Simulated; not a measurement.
# Li9S3N (Pm-3m): V_S, q = +2, part 2 of 2

Wanted: the geometry of V_S at charge +2 in Li9S3N (Pm-3m), and the states that it brings. We take a cell of 104 host atoms with 1 S taken out.

Plane-wave PAW DFT, PBEsol; relaxation and single points of a defect supercell at fixed charge in a uniform background.

So far: Set-up; Relaxation, PBEsol.

**3. Levels and charges at this geometry**

Level of this step: plane-wave PAW DFT, PBEsol; single point of a charged defect supercell on the structure relaxed with PBEsol.

The relaxed structure is kept and the sampling changed to a 2×2×2 shifted mesh. This run also reports how far each state near the gap is spread.

The sampling is now a 2×2×2 shifted mesh.

qp2.point/input.yaml reads:

```yaml
crystal:
  checkpoint: "../qp2.relax.run"
  host: checkpoint
total_charge: 2
basis:
  ecutwfc: 420
  xc_grid: 2
hamiltonian:
  xc: pbesol
kpoints:
  mp_grid: { grid: [2, 2, 2], shift: [0.5, 0.5, 0.5] }
scf:
  occupations: { method: fermi_dirac, width: 0.01 }
  max_iter: 60
output:
  forces: true
  eigenvalues: true
  charged_corrections:
    epsilon: 4.54
    static_epsilon: 11.18
    defect_position: [0.25, 0.5, 0.75]
  eigenstates: { localisation: true }
  populations: true
  band_densities: [{ bands: [v1, v1] }, { bands: [c1, c1] }]
  write_density: true
  write_potential: true
  volumetric_format: npy
checkpoint:
  read: "../qp2.relax.run"
  write: "../qp2.point.run"
  compress: false
  write_wavefunctions: false
  write_every: 100000
```

On the command line:

```console
$ dft run input.yaml --threads 4 --pin off --max-ram 7536MiB --backend cpu --events-out ev --progress --plain --runs-dir out
```

Numbers of over 12 decimals in the logs are rounded to 6 here.

Log:

```text
[...]
crystal.checkpoint: the structure is that of <dir>, a `relax` run, at its step 5: its result, under pbesol at a charge of 2 e; 103 atoms read, 0 with a starting moment; crystal.structure_sha256 for this input is
[...]
Crystal: 103 atoms, lattice volume = 1298.402 Å³
Basis set: ecut = 420 eV, 25413 PW (Γ), exchange–correlation on 150×150×150 points (8 copies of the dense FFT grid, shifted against one another)
Bands: 299, of which v1, the nominal top of the filled ones, is band 196 counted from 1 (195 counted from 0)
Symmetry: 1 space group operations
[...]
k-points: 4 of 8 (time reversal used)
[...]
Stability of the state it starts from, as read at its close in the unpolarized treatment: not read negative (Ritz values of 1 − χ₀K, real part plus size of imaginary part, from 1.0 to 1.2, by its mixing steps under no symmetry)
[...]
iter 1 solved again at ethr=2.63e-7 eV; its pass at ethr=3.10e-3 eV (dr2=1.03e-3 eV) is discarded
[...]
SCF iter   6: F=-38112.058661 eV  HF=-38112.058661 eV  |F-HF|=4.00e-10  |Δ(HF+E_count)|=   4.50e-9  Δρ=2.42e-7  dr2=1.37e-9  ethr=2.92e-12  ⟨swp⟩=16.5  Hψ=8136  notcnv=0
SCF 1 converged in 6 iterations: F = -38112.058661 eV  dr2 = 1.37e-9
[...]
SCF converged after 6 iterations
Free energy (F): -38112.058661 eV
[...]
Internal energy: -38112.058661 eV  (E = F + TS)
E sigma→0 (E₀):  -38112.058661 eV
Fermi energy:    4.239715 eV
[...]
--- Forces (eV/Å), atoms counted from 1 ---
  atom   1  Li    -0.00905090    -0.00788423    -0.00917910
  atom   2  Li    -0.00457968    -0.00439773    -0.00755141
  [... 13 atoms left out ...]
  atom  16  Li     0.00267564     0.00888978     0.00271022
  atom  17  Li     0.00229856     0.00833313     0.00370184
  [... 1 atom left out ...]
  atom  19  Li    -0.01370814    -0.00771547    -0.01019545
  atom  20  Li     0.00022248    -0.00651898     0.00021610
  atom  21  Li    -0.01001405    -0.00656795    -0.01298574
  [... 18 atoms left out ...]
  atom  40  Li    -0.00351742    -0.00969149    -0.00158411
  atom  41  Li    -0.00484850    -0.00828058    -0.00257541
  [... 2 atoms left out ...]
  atom  44  Li     0.01235524     0.00810372     0.01400825
  [... 1 atom left out ...]
  atom  46  Li    -0.00034284     0.00538519    -0.00089970
  [... 1 atom left out ...]
  atom  48  Li     0.01401536     0.00678133     0.01157311
  [... 55 atoms left out ...]
  max |Σ_I F_I| component: 5.50e-6 eV/Å
--- Charged-cell corrections in eV (Makov–Payne, q = +2.000 e, ε = 4.540 of the electrons, 11.180 with the ions) ---
[...]
E_corr1          = +1.649786  (monopole, q²α_M/2εL)
  F Makov-Payne    = n/a  (the rows are of the electrons' constant alone; dft place-levels tells what screens the charge)
[...]
--- Band table (eV) ---
[...]
[... further k-points left out ...]
--- Löwdin populations: 103 sites ---
  site symbol       q [e]
     0     Li      2.3581
     1     Li      2.3583
  [... 13 atoms left out ...]
    15     Li      2.3567
    16     Li      2.3563
  [... 1 atom left out ...]
    18     Li      2.3563
    19     Li      2.3579
    20     Li      2.3563
  [... 18 atoms left out ...]
    39     Li      2.3563
    40     Li      2.3567
  [... 2 atoms left out ...]
    43     Li      2.3563
  [... 1 atom left out ...]
    45     Li      2.3579
  [... 1 atom left out ...]
    47     Li      2.3562
  [... 55 atoms left out ...]
  spilling = 0.015670 (of n_electrons = 392.000000)
--- Band densities, each state counted as filled ---
  window                                       electrons  max residual (eV)  cut levels
  bands: [v1, v1]                               2.000000             1.6e-9           0
  bands: [c1, c1]                               2.000000             1.0e-5           0
```

Wall time 1.7 min (4 threads of Intel Xeon 6975P-C (Granite Rapids), shared host); peak memory 6.2 GiB; 5.8 min of CPU time.

The column dr2 measures how far the density is from self-consistency, as an energy; F and HF (Harris–Foulkes) agree once it is small.

Under PBEsol at a 2×2×2 shifted mesh the largest force component on this structure is 0.01 eV/Å.

From eigenstates.tsv, first k-point; energies on the run's zero. The participation number counts the atoms that a state is spread over, of 103; bands count from 0.

| spin | band | energy (eV) | occupation | participation | largest share on | share |
| --- | --- | --- | --- | --- | --- | --- |
| both | 190 | 3.353 | 2.00 | 8.8 | N26 | 0.23 |
| both | 191 | 3.371 | 2.00 | 10.6 | N77 | 0.21 |
| both | 192 | 3.390 | 2.00 | 16.0 | N64 | 0.12 |
| both | 193 | 3.439 | 2.00 | 11.9 | N13 | 0.15 |
| both | 194 | 3.454 | 2.00 | 22.9 | N13 | 0.09 |
| both | 195 | 3.480 | 2.00 | 16.6 | N64 | 0.13 |
| both | 196 | 4.997 | 0.00 | 20.5 | Li41 | 0.07 |
| both | 197 | 6.536 | 0.00 | 84.3 | Li17 | 0.03 |
| both | 198 | 6.573 | 0.00 | 91.1 | Li9 | 0.01 |
| both | 199 | 6.932 | 0.00 | 42.3 | Li46 | 0.07 |
| both | 200 | 7.034 | 0.00 | 57.7 | Li17 | 0.05 |

Under PBEsol at the first k-point of a 2×2×2 shifted mesh, the highest filled state is spread over 17 of 103 atoms, and the lowest empty one, 1.52 eV above it, is spread over 21 of 103 atoms.

Löwdin populations of the atoms near the centre, and their excess over far atoms of the same element, which can also hold differences between inequivalent host sites (the log counts sites from 0):

| atom | distance from the centre (Å) | electrons | excess |
| --- | --- | --- | --- |
| Li19 | 2.73 | 2.356 | -0.004 |
| Li44 | 2.73 | 2.356 | -0.004 |
| Li21 | 2.74 | 2.356 | -0.004 |
| Li40 | 2.74 | 2.356 | -0.003 |
| Li16 | 2.74 | 2.357 | -0.003 |
| Li48 | 2.74 | 2.356 | -0.004 |
| Li17 | 2.74 | 2.356 | -0.004 |
| Li41 | 2.74 | 2.357 | -0.003 |

Smooth density of the highest filled band in the bc plane at fractional x = 0.250, through the centre, with atoms of Li and S within 0.45 Å of it.

Values in units of 1e-3 Å⁻³, 13 rows by 16 columns, each cell a mean:
```
0.1 0.1 0.2 1.8 2.2 0.4 0.1 0.1 0.1 0.1 0.3 1.7 2.0 0.3 0.0 0.1
0.9 0.3 0.1 0.6 1.0 0.3 0.1 0.0 0.0 0.1 0.2 0.8 0.8 0.1 0.2 0.7
3.1 0.8 0.1 0.0 0.1 0.0 0.0 0.0 0.0 0.0 0.0 0.1 0.1 0.0 0.3 2.1
2.1 0.4 0.0 0.0 0.0 0.0 0.0 0.0 0.0 0.0 0.0 0.0 0.0 0.0 0.3 1.9
1.6 0.4 0.1 0.3 0.5 0.2 0.1 0.0 0.0 0.1 0.2 0.5 0.5 0.1 0.3 1.3
0.2 0.1 0.1 1.5 2.5 0.6 0.1 0.1 0.1 0.1 0.3 1.9 2.5 0.4 0.0 0.1
0.2 0.1 0.1 0.7 1.3 0.4 0.1 0.1 0.1 0.1 0.3 1.3 1.0 0.2 0.0 0.1
0.3 0.1 0.1 0.8 1.7 0.5 0.1 0.1 0.1 0.1 0.3 1.5 1.3 0.1 0.1 0.2
3.5 1.0 0.1 0.0 0.1 0.1 0.2 1.3 1.8 0.4 0.1 0.1 0.1 0.0 0.5 2.5
2.3 0.6 0.0 0.0 0.0 0.0 0.1 0.9 1.2 0.3 0.0 0.0 0.0 0.0 0.2 1.8
4.2 0.9 0.1 0.0 0.1 0.0 0.3 1.8 2.2 0.4 0.0 0.1 0.0 0.0 0.6 3.5
0.6 0.3 0.1 0.5 1.1 0.4 0.1 0.2 0.3 0.1 0.2 0.9 0.7 0.1 0.2 0.5
0.1 0.1 0.1 0.8 2.0 0.7 0.1 0.0 0.0 0.1 0.3 1.6 1.4 0.2 0.0 0.1
```
Columns run along b (10.9 Å), rows up along c (10.9 Å). Atoms in or near the plane, at fractional coordinates: Li at (0.25, 0.25), S at (0.25, 0.00), S at (0.00, 0.25), Li at (0.23, 0.75), S at (0.25, 0.50), S at (0.00, 0.75), Li at (0.75, 0.25), S at (0.75, 0.00), S at (0.50, 0.25), Li at (0.77, 0.75), S at (0.75, 0.50).

Smooth density of the lowest empty band in the bc plane at fractional x = 0.250, through the centre, with atoms of Li and S within 0.45 Å of it.

Ten steps, logarithmic in the rise over the least value, from '0' (0.000 Å⁻³) to '9' (0.053 Å⁻³), each cell a mean:
```
0011222356412445543125652222110
0000002454235667766423553100000
0000001212467888887753111100000
0000000025678999998876410000000
0000011146789999999987631110000
0111124457899999999988644411111
0110123347889999999987633310110
0000000136789999999887520000000
0000000014678889988765300000000
0000001332356777777642232100000
0001102465314566655314653101000
0112344346521234432035634443210
0123467634310012210024257654211
0123466640000000000000256654210
0112345431000000000000245543211
2211233321000000000000233332112
3321122210000011100000122211133
2331110110000010000000011011233
3331111110000011110000011111233
3321222221000011100000122221123
1112344431000000000000234432211
0123455541000000000000245553210
0123467641210001100012157654211
0113456525420122220035436653210
```
Columns run along b (10.9 Å), rows up along c (10.9 Å). Atoms in or near the plane, at fractional coordinates: Li at (0.25, 0.25), S at (0.25, 0.00), S at (0.00, 0.25), Li at (0.23, 0.75), S at (0.25, 0.50), S at (0.00, 0.75), Li at (0.75, 0.25), S at (0.75, 0.00), S at (0.50, 0.25), Li at (0.77, 0.75), S at (0.75, 0.50).

Electrostatic potential energy in the bc plane at fractional x = 0.250, through the centre, with atoms of Li and S within 0.45 Å of it. With pseudopotentials it is smooth inside the atoms' cores, unlike the true potential.

Values in eV, 13 rows by 16 columns, each cell a mean:
```
  8   7   4 -18 -25  -3   7   7   7   7   3 -21 -24   0   7   8
  6   7   6   4   4   6   6   6   6   6   6   4   4   6   7   6
-22  -1   3 -11  -6   4   6   6   6   6   5  -1 -13  -1   3 -18
-28  -5   1 -19 -11   4   6   6   6   6   5  -4 -21  -4   2 -24
  2   6   6   4   4   6   6   6   6   6   6   5   4   5   6   4
  8   7   5 -11 -17   1   7   7   7   7   5 -13 -15   3   7   7
  8   7   3 -26 -29  -7   7   8   8   8   1 -28 -29  -4   7   8
  7   7   6  -1  -4   5   7   7   7   7   6  -2  -4   5   7   7
 -5   5   6   3   2   5   6  -2  -5   5   6   3   1   5   6  -2
-29  -6   4 -17 -21   2   2 -28 -30  -6   4 -13 -24   0   1 -27
-15   2   5  -2  -4   5   5 -10 -15   2   6  -1  -4   4   5 -10
  7   7   6   4   2   6   7   7   7   7   6   4   3   6   7   7
  8   7   4 -22 -27  -5   7   8   8   7   2 -24 -26  -2   7   8
```
Columns run along b (10.9 Å; values clipped at the 3rd and 97th percentile), rows up along c (10.9 Å). Atoms in or near the plane, at fractional coordinates: Li at (0.25, 0.25), S at (0.25, 0.00), S at (0.00, 0.25), Li at (0.23, 0.75), S at (0.25, 0.50), S at (0.00, 0.75), Li at (0.75, 0.25), S at (0.75, 0.00), S at (0.50, 0.25), Li at (0.77, 0.75), S at (0.75, 0.50).

From the caveats of place-levels on the PBEsol run of this state at a 2×2×2 shifted mesh, each cut to its opening words:

- charge +2: it parts from the run that its charge is read beside by 2 carriers, of which the mean alone is read, by its potential at epsilon 4.54, taken for that of held [...]
- charge +2: its displacements don't fall off away from the defect: farther atoms stand 0.018 Å off the host's places

**4. Outcome**

- charge: +2
- total moment: none, the run has no spin polarisation
- energy gained in the first finished relaxation of this state as set up: 2.12 eV, from the randomly displaced start
- largest displacement from the ideal sites: 0.26 Å
- atoms nearest to the centre: Li 2.73, Li 2.73, Li 2.74, Li 2.74, Li 2.74, Li 2.74, Li 2.74, Li 2.74 Å
- correction by place-levels, image charge and alignment (PBEsol): 0.34 eV
- highest filled state at the first k-point: spread over 17 of 103 atoms
- lowest empty state at the first k-point: 1.52 eV above it, spread over 21 of 103 atoms

What this shows: At charge +2 the cell relaxes by 2.12 eV from its start (a figure that depends in part on that start) in its first finished relaxation; after the last one (PBEsol) atoms stand up to 0.26 Å from the ideal sites; at the first k-point the highest filled state is spread over 17 of 103 atoms and the lowest empty one lies 1.52 eV above it. place-levels (PBEsol) holds charge +2 at 0 μB, and puts (+2/+1) at 0.57 eV above the valence top, with a gap of 2.37 eV. The energy fell by 2.116 eV from the randomly displaced start; against the sites as typed, Li16 ends farthest off, by 0.26 Å, once the mean shift is taken out. Against a neutral run at the same places, place-levels reads the difference in charge as narrow (1.61 Å where it is widest against the cell, wide from 1.89 Å); the carrier so read can be that of either run. Limits: PBEsol makes the gap too small and tends to spread out bound carriers.

[Logs are printed without paths, hosts, clocks, repeated set-up lines and the standing remarks that a program may print on its own settings, such as how far it seeks lower states.]

[Hosts, paths, dates, database ids (printed as entryN), source tags and the programs' standing remarks are cut or masked in the printed files.]

[A defect's name tells the site on which it was built; relaxed atoms can leave that site.]

[For some hosts the program warned that the k-mesh of the response run may be too coarse for force constants and the static dielectric constant; such warnings are not shown here.]
